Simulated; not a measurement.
# Charge state 0 of Cd_Si in Si3N4 (P6_3/m), part 2 of 2

Aim: the structure, spin and electronic states of Cd_Si in Si3N4 (P6_3/m) with charge 0. The model is a cell of 126 host atoms with 1 Si taken out and 1 Cd put in.

Plane-wave PAW DFT, PBEsol; relaxation and single points of a defect supercell.

So far: The structure; Geometry, PBEsol.

## Step 3: Levels and charges at this geometry

Level of this step: plane-wave PAW DFT, PBEsol; single point of a neutral defect supercell on the structure relaxed with PBEsol; PAW set soft_1.

Defect states can disperse in a cell of this size, so the energy is taken again at a 2×2×2 shifted mesh, on the relaxed structure. This run also reports how far each state near the gap is spread.

The sampling is now a 2×2×2 shifted mesh.

Input file q0.point/input.yaml:

```yaml
crystal:
  checkpoint: "../q0.relax_smeared.run"
  host: checkpoint
basis:
  ecutwfc: 420
  xc_grid: 2
hamiltonian:
  xc: pbesol
  pseudopotentials: { kind: paw, paw: { folder: soft_1 }, xc_functional: pbe }
kpoints:
  mp_grid: { grid: [2, 2, 2], shift: [0.5, 0.5, 0.5] }
scf:
  occupations: { method: fermi_dirac, width: 0.01 }
  max_iter: 80
output:
  forces: true
  eigenvalues: true
  charged_corrections:
    epsilon: [4.29, 4.29, 4.37]
    static_epsilon: [8.29, 8.29, 8.25]
    defect_position: [0.352834, 0.473222, 0.583333]
  eigenstates: { localisation: true }
  populations: true
  band_densities: [{ bands: [v1, v1] }, { bands: [c1, c1] }]
  write_density: true
  write_potential: true
  volumetric_format: npy
checkpoint:
  read: "../q0.relax_smeared.run"
  write: "../q0.point.run"
  compress: false
  write_wavefunctions: false
  write_every: 100000
```

Started as:

```
> dft run input.yaml --threads 8 --pin off --max-ram 15073MiB --backend cpu --events-out ev --progress --plain --runs-dir out
```

Numbers of over 12 decimals in the logs are rounded to 6 here.

The program printed:

```text
[...]
crystal.checkpoint: the structure is that of <dir>, a `relax` run, at its step 9: its result, under pbesol at a charge of 0 e; 126 atoms read, 0 with a starting moment; crystal.structure_sha256 for this input is
[...]
Crystal: 126 atoms, lattice volume = 1318.628 Å³
Basis set: ecut = 420 eV, 25805 PW (Γ), exchange–correlation on 180×180×120 points (8 copies of the dense FFT grid, shifted against one another)
Bands: 422, of which v1, the nominal top of the filled ones, is band 296 counted from 1 (295 counted from 0)
Symmetry: 1 space group operations
[...]
k-points: 4 of 8 (time reversal used)
[...]
Stability of the state it starts from, as read at its close in the unpolarized treatment: not read negative (Ritz values of 1 − χ₀K, real part plus size of imaginary part, from 1.9 to 2.2, by its mixing steps under no symmetry)
[...]
SCF iter  20: F=-68518.326397 eV  HF=-68518.326397 eV  |F-HF|=6.56e-8  |Δ(HF+E_count)|=   1.70e-8  Δρ=1.82e-6  dr2=7.27e-8  ethr=1.69e-11  ⟨swp⟩=13.8  Hψ=10333  notcnv=0
SCF 1 converged in 20 iterations: F = -68518.326397 eV  dr2 = 7.27e-8
[...]
SCF converged after 20 iterations
Free energy (F): -68518.326397 eV
[...]
Internal energy: -68518.310792 eV  (E = F + TS)
E sigma→0 (E₀):  -68518.318594 eV
Entropy (-TS):   -0.015605 eV (-0.124 meV/atom)
Fermi energy:    8.176245 eV
[...]
--- Forces (eV/Å), atoms counted from 1 ---
  atom   1  Si     0.05445227    -0.04940112    -0.00717642
  atom   2  Si     0.06040736    -0.06302989     0.00961718
  [... 41 atoms left out ...]
  atom  44  Cd    -0.00374877    -0.01202372    -0.03599387
  [... 7 atoms left out ...]
  atom  52  Si     0.02280954     0.15361932    -0.00298770
  [... 3 atoms left out ...]
  atom  56  Si    -0.13662749    -0.06833914    -0.01659812
  [... 5 atoms left out ...]
  atom  62  N      0.01088802    -0.07119706     0.03040893
  [... 4 atoms left out ...]
  atom  67  N     -0.06517126    -0.05821634     0.01793538
  [... 3 atoms left out ...]
  atom  71  N     -0.03178339     0.12353621     0.00254144
  [... 11 atoms left out ...]
  atom  83  N      0.00915440     0.03966510     0.00335331
  [... 2 atoms left out ...]
  atom  86  Si     0.04605354     0.00069256    -0.03978071
  [... 26 atoms left out ...]
  atom 113  N     -0.01650606     0.11215230     0.00455707
  [... 13 atoms left out ...]
  max |Σ_I F_I| component: 8.54e-5 eV/Å
--- Band table (eV) ---
[...]
[... further k-points left out ...]
--- Löwdin populations: 126 sites ---
  site symbol       q [e]
     0     Si      2.6410
     1     Si      2.6787
  [... 41 atoms left out ...]
    43     Cd     18.4344
  [... 7 atoms left out ...]
    51     Si      2.6591
  [... 3 atoms left out ...]
    55     Si      2.6627
  [... 5 atoms left out ...]
    61      N      5.9572
  [... 4 atoms left out ...]
    66      N      5.9852
  [... 3 atoms left out ...]
    70      N      6.0105
  [... 11 atoms left out ...]
    82      N      5.8983
  [... 2 atoms left out ...]
    85     Si      2.6792
  [... 26 atoms left out ...]
   112      N      6.0082
  [... 13 atoms left out ...]
  spilling = 0.013912 (of n_electrons = 592.000000)
--- Band densities, each state counted as filled ---
  window                                       electrons  max residual (eV)  cut levels
  bands: [v1, v1]                               2.000000             6.2e-9           0
  bands: [c1, c1]                               2.000000             1.4e-7           0
```

The job ended after 3.5 min (8 threads of Arm Neoverse V1, shared host; peak memory 9.4 GiB).

Under PBEsol at a 2×2×2 shifted mesh the largest force component on this structure is 0.15 eV/Å, so it isn't at rest in these settings.

States next to the filling edge at the first k-point, on the run's own zero (eigenstates.tsv). The participation number counts the atoms that a state is spread over, of 126; bands count from 0.

```csv
spin,band,energy (eV),occupation,participation,largest share on,share
both,291,7.819,2.00,40.9,N103,0.06
both,292,7.939,2.00,45.0,N24,0.07
both,293,7.979,2.00,23.5,N71,0.12
both,294,8.095,2.00,13.4,N62,0.21
both,295,8.140,1.95,13.7,N62,0.20
both,296,8.176,1.02,15.5,N62,0.17
both,297,12.777,0.00,93.1,Si57,0.02
both,298,12.856,0.00,108.8,Si53,0.02
both,299,12.893,0.00,93.2,Si13,0.03
both,300,13.030,0.00,85.6,Si51,0.02
both,301,13.065,0.00,80.7,Si56,0.03
```

Valence electrons by atom (Löwdin), nearest atoms first, with the excess over far atoms of the same element, which can also hold differences between inequivalent host sites (the log counts sites from 0):

```csv
atom,distance from the centre (Å),electrons,excess
Cd44,0.05,18.434,-
N67,2.03,5.985,0.083
N62,2.05,5.957,0.055
N71,2.05,6.011,0.108
N113,2.06,6.008,0.106
Si2,2.93,2.679,0.037
Si86,2.93,2.679,0.038
Si56,3.09,2.663,0.021
```

Electrostatic potential energy in the ab plane at fractional z = 0.583, through the centre, with atoms of Si and Cd and N within 0.45 Å of it. With pseudopotentials it is smooth inside the atoms' cores, unlike the true potential.

Ten even steps from '0' (-37 eV) to '9' (14 eV), each cell a mean:
```
9999999999999999999887621362452589999
9999999999999999986423577863236899999
8767899999998999852542689987789999999
3224799997678999732336899999999975576
5525899730169999865543699999988500252
2368998401599999996100699999987213652
4578765668999999996226999999999889876
0154332689999999998889999999999999861
2543633799999999999999999999999887730
8732358999999999999999999999997422467
9877899999998766799999998899873452589
9999999878974334699997678999852335899
9999973126742235899840059999875543699
9999830048643458999610489999997200599
9999966899877789876667999999996225899
9999999999963256332379999999998888999
9999999888600152452589999999999999999
9999986435534762236899999999999999999
8999843524899887789999999867789999999
9998614337999999999876785222689998668
9998644457999999987300543633799951038
9999883005999999984014632347899720379
9999961038999999998788875458865567999
9999986789999999999999850026332279999
```
Columns run along a (13.2 Å; values clipped at the 3rd and 97th percentile), rows up along b (13.2 Å). Atoms in or near the plane, at fractional coordinates: Si at (0.02, 0.81), Cd at (0.36, 0.48), Si at (0.68, 0.14), Si at (0.19, 0.20), Si at (0.53, 0.88), Si at (0.86, 0.55), Si at (0.12, 0.65), Si at (0.46, 0.31), Si at (0.79, 0.98), N at (0.00, 0.67), N at (0.33, 0.31), N at (0.67, 0.00), N at (0.19, 0.44), N at (0.54, 0.12) and more.

Valence density in the ab plane at fractional z = 0.583, through the centre, with atoms of Si and Cd and N within 0.45 Å of it. It is the smooth field of the valence electrons, not physical close to the nuclei.

Values in e/Å³, 13 rows by 16 columns, each cell a mean:
```
 0  0  0  0  0  0  0  0  0  1  2  1  0  0  0  0
 0  0  0  0  0  0  0  0  0  0  0  0  0  0  1  0
 0  0  0  2  2  0  0  0  2  2  0  0  0  1  3  1
 2  0  1  1  1  0  0  0  2  1  0  0  0  1  1  1
 2  0  0  0  0  0  0  0  0  0  0  0  0  0  0  2
 0  0  0  0  0  0  1  0  0  0  0  0  0  0  0  0
 0  0  1  2  1 11  8  0  1  2  1  0  0  1  1  0
 0  0  2  2  1  5  1  0  2  2  0  0  0  2  2  0
 0  0  0  0  1  2  1  0  0  0  0  0  0  1  0  0
 0  0  0  0  1  2  0  0  0  0  0  0  0  0  0  0
 0  0  0  0  0  0  0  0  1  1  0  0  0  0  1  1
 0  0  1  2  1  0  0  0  3  2  0  0  0  1  3  1
 0  0  1  1  0  0  0  0  0  0  2  2  0  1  0  0
```
Columns run along a (13.2 Å), rows up along b (13.2 Å). Atoms in or near the plane, at fractional coordinates: Si at (0.02, 0.81), Cd at (0.36, 0.48), Si at (0.68, 0.14), Si at (0.19, 0.20), Si at (0.53, 0.88), Si at (0.86, 0.55), Si at (0.12, 0.65), Si at (0.46, 0.31), Si at (0.79, 0.98), N at (0.00, 0.67), N at (0.33, 0.31), N at (0.67, 0.00), N at (0.19, 0.44), N at (0.54, 0.12) and more.

From the caveats of place-levels on the PBEsol run of this state at a 2×2×2 shifted mesh, each cut to its opening words:

- charge 0: its displacements don't fall off away from the defect: farther atoms stand 0.028 Å off the host's places

## Step 4: Outcome

| Quantity | Value |
| --- | --- |
| charge | 0 |
| total moment | none, the run has no spin polarisation |
| energy over the lowest state of this charge, uncorrected | 0.09 eV |
| energy gained in the first finished relaxation of this state as set up | 10.17 eV, from the randomly displaced start |
| largest displacement from the ideal sites | 0.32 Å |
| neighbours of Cd44 | N 2.03, N 2.03, N 2.06, N 2.07, Si 2.93, Si 2.94 Å |
| move of Cd44 off its site | 0.05 Å |
| states at the filling edge | filled in part |

At charge 0 the cell relaxes by 10.17 eV from its start (a figure that depends in part on that start) in its first finished relaxation; after the last one (PBEsol) atoms stand up to 0.32 Å from the ideal sites. place-levels (PBEsol) holds charge 0 at 2 μB (lowest) and 0 μB (0.09 eV over the lowest), and puts (+1/0) at -0.15 eV (with band filling) and (0/−1) at 0.22 eV above the valence top, with a gap of 4.19 eV. Another run of this charge, with another spin or start, lies 0.09 eV lower under PBEsol at a 2×2×2 shifted mesh, a margin that sampling or further relaxation can turn. The energy fell by 10.171 eV from the randomly displaced start; against the sites as typed, N113 ends farthest off, by 0.32 Å. Under PBEsol at a 2×2×2 shifted mesh, some levels at the filling edge are filled in part, under a smearing of 0.01 eV. Fixed occupations did not converge here, and a width of 0.01 eV did. Limits: the images are only 8.7 Å apart; PBEsol makes the gap too small and tends to spread out bound carriers; spin–orbit coupling, which can matter with heavy atoms, is left out; force components of up to 0.15 eV/Å remain in a run at the final settings.

[Logs are printed without paths, hosts, clocks, repeated set-up lines and the standing remarks that a program may print on its own settings, such as how far it seeks lower states.]

[Hosts, paths, dates, database ids (printed as entryN), source tags and the programs' standing remarks are cut or masked in the printed files.]

[A defect's name tells the site on which it was built; relaxed atoms can leave that site.]

[For some hosts the program warned that the k-mesh of the response run may be too coarse for force constants and the static dielectric constant; such warnings are not shown here.]
